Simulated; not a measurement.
**CaZrS3 (Pnma): the LDA gap against the k mesh of the density**

How far can the k mesh of the density be lowered for the gap of CaZrS3 (Pnma)?

Program: an electronic-structure code. Level of theory: DFT, LDA, plane waves, PAW. Results are calculated unless marked as measured.

## 1. Starting point

The structure is orthorhombic, space group Pnma (No. 62). The conventional cell has a = 7.082 Å, b = 9.662 Å, c = 6.588 Å, α = 90.00°, β = 90.00°, γ = 90.00°. Nearest to Ca lie 8 S at 2.83 to 3.42 Å. Zr has 6 S at 2.56 to 2.58 Å nearest. S has 2 Zr at 2.56 to 2.58 Å and 3 Ca at 2.87 to 3.42 Å nearest. S has 2 Zr at 2.56 Å and 2 Ca at 2.83 to 2.84 Å nearest. Farther neighbours and most contacts between anions are not listed.

The cell and positions are those that the Materials Project relaxed with its own functionals (PBE, PBE+U or r2SCAN), kept fixed. The default PAW set here is soft_2. Its files were made with PBE.

## 2. k mesh of the density: 2×1×2

Input file input.yaml:

```yaml
crystal:
  lattice:
    - [7.082334, 0.0, 0.0]
    - [0.0, 9.662054, 0.0]
    - [0.0, 0.0, 6.5877]
  atoms:
    - { symbol: Ca, position: [0.09278, 0.25, 0.033387] }
    - { symbol: Ca, position: [0.40722, 0.75, 0.533387] }
    - { symbol: Ca, position: [0.59278, 0.25, 0.466613] }
    - { symbol: Ca, position: [0.90722, 0.75, 0.966613] }
    - { symbol: Zr, position: [0.0, 0.0, 0.5] }
    - { symbol: Zr, position: [0.5, 0.0, 0.0] }
    - { symbol: Zr, position: [0.5, 0.5, 0.0] }
    - { symbol: Zr, position: [0.0, 0.5, 0.5] }
    - { symbol: S, position: [0.190566, 0.56411, 0.816615] }
    - { symbol: S, position: [0.309434, 0.43589, 0.316615] }
    - { symbol: S, position: [0.690566, 0.93589, 0.683385] }
    - { symbol: S, position: [0.809434, 0.06411, 0.183385] }
    - { symbol: S, position: [0.809434, 0.43589, 0.183385] }
    - { symbol: S, position: [0.690566, 0.56411, 0.683385] }
    - { symbol: S, position: [0.309434, 0.06411, 0.316615] }
    - { symbol: S, position: [0.190566, 0.93589, 0.816615] }
    - { symbol: S, position: [0.965508, 0.25, 0.625417] }
    - { symbol: S, position: [0.534492, 0.75, 0.125417] }
    - { symbol: S, position: [0.465508, 0.25, 0.874583] }
    - { symbol: S, position: [0.034492, 0.75, 0.374583] }
kpoints:
  mp_grid: { grid: [2, 1, 2] }
  band_path:
    path:
      - [0.0, 0.0, 0.0]
      - [0.5, 0.0, 0.0]
      - [0.5, 0.5, 0.0]
      - [0.0, 0.5, 0.0]
      - [0.0, 0.0, 0.5]
      - [0.5, 0.0, 0.5]
      - [0.5, 0.5, 0.5]
      - [0.0, 0.5, 0.5]
    npoints: 1
hamiltonian:
  xc: lda
scf:
  occupations: { method: fixed }
  n_extra_bands: 10
output:
  eigenvalues: true
```

The run is started by

```sh
dft run input.yaml --threads 24 --pin off --max-ram 82944MiB --backend cuda --events-out ev --progress --plain --runs-dir out --devices 1 --max-vram 78GiB
```

Numbers of over 12 decimals in the logs are rounded to 6 here.

Output:

```text
scf.n_extra_bands = 10 over 80 filled bands (N_el = 160.0): the run solves 90 bands
GPUs: using 1 of 1 available (devices: 1).
Engine: dft, aarch64-unknown-linux-gnu
Pseudopotentials: kind: paw
Pseudopotential: Ca, paw, valence charge 10, recommended cutoff 420 eV (normal), Ca.paw
Pseudopotential: Zr, paw, valence charge 12, recommended cutoff 420 eV (normal), Zr.paw
Pseudopotential: S, paw, valence charge 6, recommended cutoff 420 eV (normal), S.paw
Functional definition: SPW92
  exchange = slater_x
  correlation = pw_c
device memory: the entry about to start is reckoned to put 8.1 GiB on a device that reports 167.8 GiB free (of which the cap on the GPU budget leaves the run 78.0 GiB)
GPU FFT provider: cuFFT
GPU libraries: cuBLAS 13.8.1, cuFFT 12.4.0, cuSOLVER 12.3.2
GPU matrix products: emulated (plane waves: as basis.precision tells), large ones in fixed point in workspaces of 1.00 GiB
Crystal: 20 atoms, lattice volume = 450.796 Å³
Basis set: ecut = 420 eV, 8793 PW (Γ)
Bands: 90, of which v1, the nominal top of the filled ones, is band 80 counted from 1 (79 counted from 0)
Symmetry: 8 space group operations
Space group: Pnma (ITA 62), of the structure as read, at distance tolerance 7.7e-5 Å
k-points: 4
Non-local potential: Ca, projectors of the file, l = 0: 3, l = 1: 2, l = 2: 2
Non-local potential: Zr, projectors of the file, l = 0: 3, l = 1: 2, l = 2: 2, l = 3: 2
Non-local potential: S, projectors of the file, l = 0: 2, l = 1: 2, l = 2: 2
PAW form: soft (Blöchl's): semilocal exchange-correlation on the pseudo side does not see the compensation charge
PAW frozen core: Ca, regenerated for the run's functional, and the local potential with it (the file was generated under x = pbe(κ = 0.804, μ = 0.219515), c = pbe(β = 0.066725))
PAW frozen core: Zr, regenerated for the run's functional, and the local potential with it (the file was generated under x = pbe(κ = 0.804, μ = 0.219515), c = pbe(β = 0.066725))
PAW frozen core: S, regenerated for the run's functional, and the local potential with it (the file was generated under x = pbe(κ = 0.804, μ = 0.219515), c = pbe(β = 0.066725))
PAW one-centre angular grid: Ca, 110 points (default); XC on 64 Gauss nodes
PAW one-centre angular grid: Zr, 590 points (default); XC on 64 Gauss nodes
PAW one-centre angular grid: S, 110 points (default); XC on 64 Gauss nodes
Initial density: superposition of atomic densities (neutral atoms: chi_scale 0, normalization atom), corrected by the library's trained network
Initial wavefunctions: pseudopotential atomic-orbital guess
GPU buffer pool allocated for 155520 grid points (all kernels)
GPU transforms: local potential and band sums: pruned to the plane-wave sphere, on 48×72×45
Functional: x = slater, c = lda
SCF iter   1: F=—  HF=-33870.523781 eV  |F-HF|=—  |Δ(HF+E_count)|=         —  Δρ=6.77e-3  dr2=2.52e-1  ethr=1.77e-3  ⟨swp⟩=5.0  Hψ=1318  notcnv=0  defer=25
preconditioner: auto → Resta (q_TF=auto, 2.296 Å⁻¹)  ε∞=8.2  [insulator: Δε(μ)=0.983 eV  Ē_g=6.381 eV  n_scr=94 (ndim 8)  ℏωp=17.1 eV  f_vac=0.000  ε∞_Penn≈8.2]
SCF iter   2: F=—  HF=-33870.473438 eV  |F-HF|=—  |Δ(HF+E_count)|=   5.03e-2  Δρ=3.34e-3  dr2=4.46e-2  ethr=1.58e-4  ⟨swp⟩=2.5  Hψ=648  notcnv=0  defer=32
SCF iter   3: F=—  HF=-33870.462890 eV  |F-HF|=—  |Δ(HF+E_count)|=   1.05e-2  Δρ=1.12e-3  dr2=6.71e-3  ethr=2.79e-5  ⟨swp⟩=2.2  Hψ=416  notcnv=0  defer=32
SCF iter   4: F=—  HF=-33870.461505 eV  |F-HF|=—  |Δ(HF+E_count)|=   1.39e-3  Δρ=1.95e-4  dr2=2.61e-4  ethr=4.19e-6  ⟨swp⟩=2.0  Hψ=487  notcnv=0  defer=32
SCF iter   5: F=—  HF=-33870.461570 eV  |F-HF|=—  |Δ(HF+E_count)|=   6.50e-5  Δρ=6.99e-5  dr2=3.41e-5  ethr=1.63e-7  ⟨swp⟩=2.0  Hψ=588  notcnv=0  defer=15
SCF iter   6: F=—  HF=-33870.461836 eV  |F-HF|=—  |Δ(HF+E_count)|=   2.66e-4  Δρ=1.39e-5  dr2=1.98e-6  ethr=2.13e-8  ⟨swp⟩=2.0  Hψ=539  notcnv=0  defer=14
SCF iter   7: F=—  HF=-33870.461836 eV  |F-HF|=—  |Δ(HF+E_count)|=   1.78e-7  Δρ=3.34e-6  dr2=1.08e-7  ethr=1.24e-9  ⟨swp⟩=2.0  Hψ=476  notcnv=0  defer=14
SCF iter   8: F=-33870.461836 eV  HF=-33870.461836 eV  |F-HF|=1.71e-9  |Δ(HF+E_count)|=   7.29e-9  Δρ=1.05e-6  dr2=6.30e-9  ethr=6.25e-11  ⟨swp⟩=9.8  Hψ=1308  notcnv=0
SCF 1 converged in 8 iterations: F = -33870.461836 eV  dr2 = 6.30e-9
[...]
device memory: the entry about to start is reckoned to put 11.0 GiB on a device that reports 167.9 GiB free (of which the cap on the GPU budget leaves the run 78.0 GiB)
NSCF: frozen V_eff on 8 k-points
SCF converged after 8 iterations
Free energy (F): -33870.461836 eV
Harris-Foulkes:  -33870.461836 eV  (|F-HF|=1.71e-9)
Internal energy: -33870.461836 eV  (E = F + TS)
E sigma→0 (E₀):  -33870.461836 eV
Fermi energy:    6.745801 eV
--- Per-component energies (eV) ---
  E_band       = -1199.143043
  E_kinetic    = 3724.376481
  E_local      = -7731.418820  (includes V_loc(G=0)·N_el)
  E_nonlocal   = 944.125529
  E_hartree    = 2511.847632
  E_xc         = -2342.598513
  E_vxc        = -2501.254437  (∫ρ·V_xc dr)
  E_paw        = -21483.311126  (= ΣΔE_a)
  E_vpaw       = -658.667207  (= ΣTr[D̂ρ^β])
  E_aug_tail   = 0.000087  (compensation charges beyond the density's cutoff)
  E_ewald      = -9497.935742
  E_core_change = 4.452637  (= ΣΔE_core)
  E_smearing   = -0.000000  (= −TS)
  E_closure    = -0.000000  (closes the sum)
  Σ components = -33870.461836   (vs F -33870.461836, Δ=0.00e0)
--- Band table (eV) ---
  k-point 0: bands = [... 76 lower, 6.3194, 6.6014, 6.6260, 6.7458, 7.7968, 7.8563, 7.8584, 8.0723, ... 6 higher]
  k-point 1: bands = [... 76 lower, 6.0682, 6.0682, 6.1207, 6.1207, 8.5454, 8.5454, 8.7192, 8.7192, ... 6 higher]
  k-point 2: bands = [... 76 lower, 6.1051, 6.1051, 6.2168, 6.2168, 8.6968, 8.6968, 8.7277, 8.7277, ... 6 higher]
  k-point 3: bands = [... 76 lower, 6.2398, 6.2398, 6.4876, 6.4876, 7.8537, 7.8537, 8.4248, 8.4248, ... 6 higher]
```

Wall time 1.5 s (1 × NVIDIA GB200 (shared by 2 runs) with 24 threads of Arm Neoverse V2, shared host); peak memory 1.1 GiB; 2.7 s of CPU time.

This step gave:

```yaml
gap: 1.051 eV
valence_top_at: Γ
conduction_bottom_at: Γ
least_direct_gap: 1.051 eV
```

The gap is direct, at Γ.

## 3. k mesh of the density: 2×2×2

input.yaml: that of step 2 with these lines changed.

```diff
@@ -27,3 +27,3 @@
 kpoints:
-  mp_grid: { grid: [2, 1, 2] }
+  mp_grid: { grid: [2, 2, 2] }
   band_path:
```

Output:

```text
[...]
GPUs: using 1 of 1 available (devices: 1).
[...]
GPU FFT provider: cuFFT
GPU libraries: cuBLAS 13.8.1, cuFFT 12.4.0, cuSOLVER 12.3.2
[...]
Crystal: 20 atoms, lattice volume = 450.796 Å³
Basis set: ecut = 420 eV, 8793 PW (Γ)
Bands: 90, of which v1, the nominal top of the filled ones, is band 80 counted from 1 (79 counted from 0)
[... 1 set-up line as in the run before ...]
[...]
--- Band table (eV; the first three rows and the last of 8) ---
  k-point 0: bands = [... 76 lower, 6.3579, 6.5879, 6.6224, 6.7427, 7.8349, 7.8802, 7.9000, 8.1035, ... 6 higher]
  k-point 1: bands = [... 76 lower, 6.0792, 6.0792, 6.1146, 6.1146, 8.5750, 8.5750, 8.7531, 8.7531, ... 6 higher]
  k-point 2: bands = [... 76 lower, 6.3382, 6.3382, 6.3399, 6.3399, 7.9433, 7.9433, 8.5042, 8.5042, ... 6 higher]
  k-point 7: bands = [... 76 lower, 6.1090, 6.1090, 6.1090, 6.1090, 8.4521, 8.4521, 8.4521, 8.4521, ... 6 higher]
[key lines of the parts left out:]
SCF converged after 7 iterations
Free energy (F): -33870.757890 eV
Fermi energy:    6.742735 eV
```

The job ended after 1.7 s (1 × NVIDIA GB200 (shared by 2 runs) with 24 threads; peak memory 1.2 GiB).

Numbers from this step:

```yaml
gap: 1.092 eV
valence_top_at: Γ
conduction_bottom_at: Γ
least_direct_gap: 1.092 eV
```

The gap is 1.092 eV, +0.041 eV from the run before at this level.

## 4. k mesh of the density: 4×4×4 (the default)

input.yaml: that of step 3 with these lines changed.

```diff
@@ -27,14 +27,10 @@
 kpoints:
-  mp_grid: { grid: [2, 2, 2] }
+  mp_grid: { grid: [4, 4, 4] }
   band_path:
     path:
-      - [0.0, 0.0, 0.0]
-      - [0.5, 0.0, 0.0]
-      - [0.5, 0.5, 0.0]
-      - [0.0, 0.5, 0.0]
-      - [0.0, 0.0, 0.5]
-      - [0.5, 0.0, 0.5]
-      - [0.5, 0.5, 0.5]
-      - [0.0, 0.5, 0.5]
-    npoints: 1
+      - [[0.0, 0.0, 0.0], [0.5, 0.0, 0.0], [0.5, 0.5, 0.0], [0.0, 0.5, 0.0], [0.0, 0.0, 0.0], [0.0, 0.0, 0.5], [0.5, 0.0, 0.5], [0.5, 0.5, 0.5], [0.0, 0.5, 0.5], [0.0, 0.0, 0.5]]
+      - [[0.5, 0.0, 0.0], [0.5, 0.0, 0.5]]
+      - [[0.0, 0.5, 0.0], [0.0, 0.5, 0.5]]
+      - [[0.5, 0.5, 0.0], [0.5, 0.5, 0.5]]
+    npoints: 10
 hamiltonian:
@@ -42,3 +38,3 @@
 scf:
-  occupations: { method: fixed }
+  occupations: { method: fermi_dirac, width: 0.02 }
   n_extra_bands: 10
```

Output:

```text
[...]
GPUs: using 1 of 1 available (devices: 1).
[...]
GPU FFT provider: cuFFT
GPU libraries: cuBLAS 13.8.1, cuFFT 12.4.0, cuSOLVER 12.3.2
[...]
Crystal: 20 atoms, lattice volume = 450.796 Å³
Basis set: ecut = 420 eV, 8793 PW (Γ)
Bands: 90, of which v1, the nominal top of the filled ones, is band 80 counted from 1 (79 counted from 0)
[... 1 set-up line as in the run before ...]
[...]
--- Band table (eV; the first three rows and the last of 27) ---
  k-point 0: bands = [... 76 lower, 6.3417, 6.5788, 6.6123, 6.7332, 7.8594, 7.9065, 7.9260, 8.1297, ... 6 higher]
  k-point 1: bands = [... 76 lower, 6.0137, 6.0359, 6.2916, 6.4465, 8.1814, 8.2062, 8.2986, 8.3868, ... 6 higher]
  k-point 2: bands = [... 76 lower, 6.0699, 6.0699, 6.1036, 6.1036, 8.5947, 8.5947, 8.7685, 8.7685, ... 6 higher]
  k-point 26: bands = [... 76 lower, 6.1012, 6.1012, 6.1012, 6.1012, 8.4711, 8.4711, 8.4711, 8.4711, ... 6 higher]
[key lines of the parts left out:]
SCF converged after 7 iterations
Free energy (F): -33870.991554 eV
Fermi energy:    7.291963 eV
```

Run time: 3.5 s. Hardware: 1 × NVIDIA GB200 (shared by 2 runs) with 24 threads; peak memory 1.3 GiB; 8.1 s of CPU time.

This step gave:

* gap: 1.126 eV
* valence top at: Γ
* conduction bottom at: Γ
* least direct gap: 1.126 eV

The gap is 1.126 eV, +0.034 eV from the run before at this level.

## 5. k mesh of the density: 6×4×6

input.yaml: that of step 4 with these lines changed.

```diff
@@ -27,10 +27,14 @@
 kpoints:
-  mp_grid: { grid: [4, 4, 4] }
+  mp_grid: { grid: [6, 4, 6] }
   band_path:
     path:
-      - [[0.0, 0.0, 0.0], [0.5, 0.0, 0.0], [0.5, 0.5, 0.0], [0.0, 0.5, 0.0], [0.0, 0.0, 0.0], [0.0, 0.0, 0.5], [0.5, 0.0, 0.5], [0.5, 0.5, 0.5], [0.0, 0.5, 0.5], [0.0, 0.0, 0.5]]
-      - [[0.5, 0.0, 0.0], [0.5, 0.0, 0.5]]
-      - [[0.0, 0.5, 0.0], [0.0, 0.5, 0.5]]
-      - [[0.5, 0.5, 0.0], [0.5, 0.5, 0.5]]
-    npoints: 10
+      - [0.0, 0.0, 0.0]
+      - [0.5, 0.0, 0.0]
+      - [0.5, 0.5, 0.0]
+      - [0.0, 0.5, 0.0]
+      - [0.0, 0.0, 0.5]
+      - [0.5, 0.0, 0.5]
+      - [0.5, 0.5, 0.5]
+      - [0.0, 0.5, 0.5]
+    npoints: 1
 hamiltonian:
@@ -38,3 +42,3 @@
 scf:
-  occupations: { method: fermi_dirac, width: 0.02 }
+  occupations: { method: fixed }
   n_extra_bands: 10
```

Output:

```text
[...]
GPUs: using 1 of 1 available (devices: 1).
[...]
GPU FFT provider: cuFFT
GPU libraries: cuBLAS 13.8.1, cuFFT 12.4.0, cuSOLVER 12.3.2
[...]
Crystal: 20 atoms, lattice volume = 450.796 Å³
Basis set: ecut = 420 eV, 8793 PW (Γ)
Bands: 90, of which v1, the nominal top of the filled ones, is band 80 counted from 1 (79 counted from 0)
[... 1 set-up line as in the run before ...]
[...]
--- Band table (eV; the first three rows and the last of 48) ---
  k-point 0: bands = [... 76 lower, 6.3412, 6.5786, 6.6121, 6.7330, 7.8601, 7.9072, 7.9267, 8.1304, ... 6 higher]
  k-point 1: bands = [... 76 lower, 6.1401, 6.2616, 6.4269, 6.5839, 8.0349, 8.0605, 8.1058, 8.2535, ... 6 higher]
  k-point 2: bands = [... 76 lower, 6.0003, 6.0413, 6.1758, 6.3028, 8.3187, 8.3983, 8.5105, 8.5484, ... 6 higher]
  k-point 47: bands = [... 76 lower, 6.1010, 6.1010, 6.1010, 6.1010, 8.4716, 8.4716, 8.4716, 8.4716, ... 6 higher]
[key lines of the parts left out:]
SCF converged after 7 iterations
Free energy (F): -33870.994417 eV
Fermi energy:    6.733025 eV
```

It took 2.5 s on 1 × NVIDIA GB200 (shared by 2 runs) with 24 threads; peak memory 1.1 GiB.

Numbers from this step:

| Property | Result |
| --- | --- |
| gap | 1.127 eV |
| valence top at | Γ |
| conduction bottom at | Γ |
| least direct gap | 1.127 eV |

The gap is 1.127 eV, +0.001 eV from the run before at this level.

## 6. The series

Differences are against the last row; a negative gap means that bands overlap, and a run with a band path holds that path's time. Times are wall times on 1 × NVIDIA GB200 (shared by 2 runs) with 24 threads of Arm Neoverse V2, shared host, good to a factor of about two.

```
k mesh of the density  gap (eV)  direct gap (eV)  gap error (eV)  energy error (meV/atom)  irreducible k   time
                2×1×2     1.051            1.051          −0.076                    +26.6              4  1.5 s
                2×2×2     1.092            1.092          −0.035                    +11.8              8  1.7 s
                4×4×4     1.126            1.126          −0.001                     +0.1             27  3.5 s
                6×4×6     1.127            1.127          +0.000                     +0.0             48  2.5 s
```

## 7. What came out

```yaml
2x1x2: 1.051 eV
2x2x2: 1.092 eV
4x4x4: 1.126 eV
6x4x6: 1.127 eV
```

In words: The gap holds to 0.02 eV from 4×4×4 on. At 2×1×2 the gap is off by −0.076 eV and the energy by +27 meV/atom. The gap is read over the mesh and added points near the edges, so meshes differ mainly through the density and, for a hybrid, the exchange operator.

[Paths, hosts, dates, memory and timing lines, banners, echoed tables and standing remarks are left out of the program output.]

[Logs are printed without paths, hosts, clocks, repeated set-up lines and the standing remarks that a program may print on its own settings, such as how far it seeks lower states.]

[Runs of the session that timed out or met a known fault of the program may be left out.]

[Cells called generated may have been cut or substituted from an entry of the Crystallography Open Database or the Materials Project.]

[Hosts, paths, dates, database ids (printed as entryN), source tags and the programs' standing remarks are cut or masked in the printed files.]
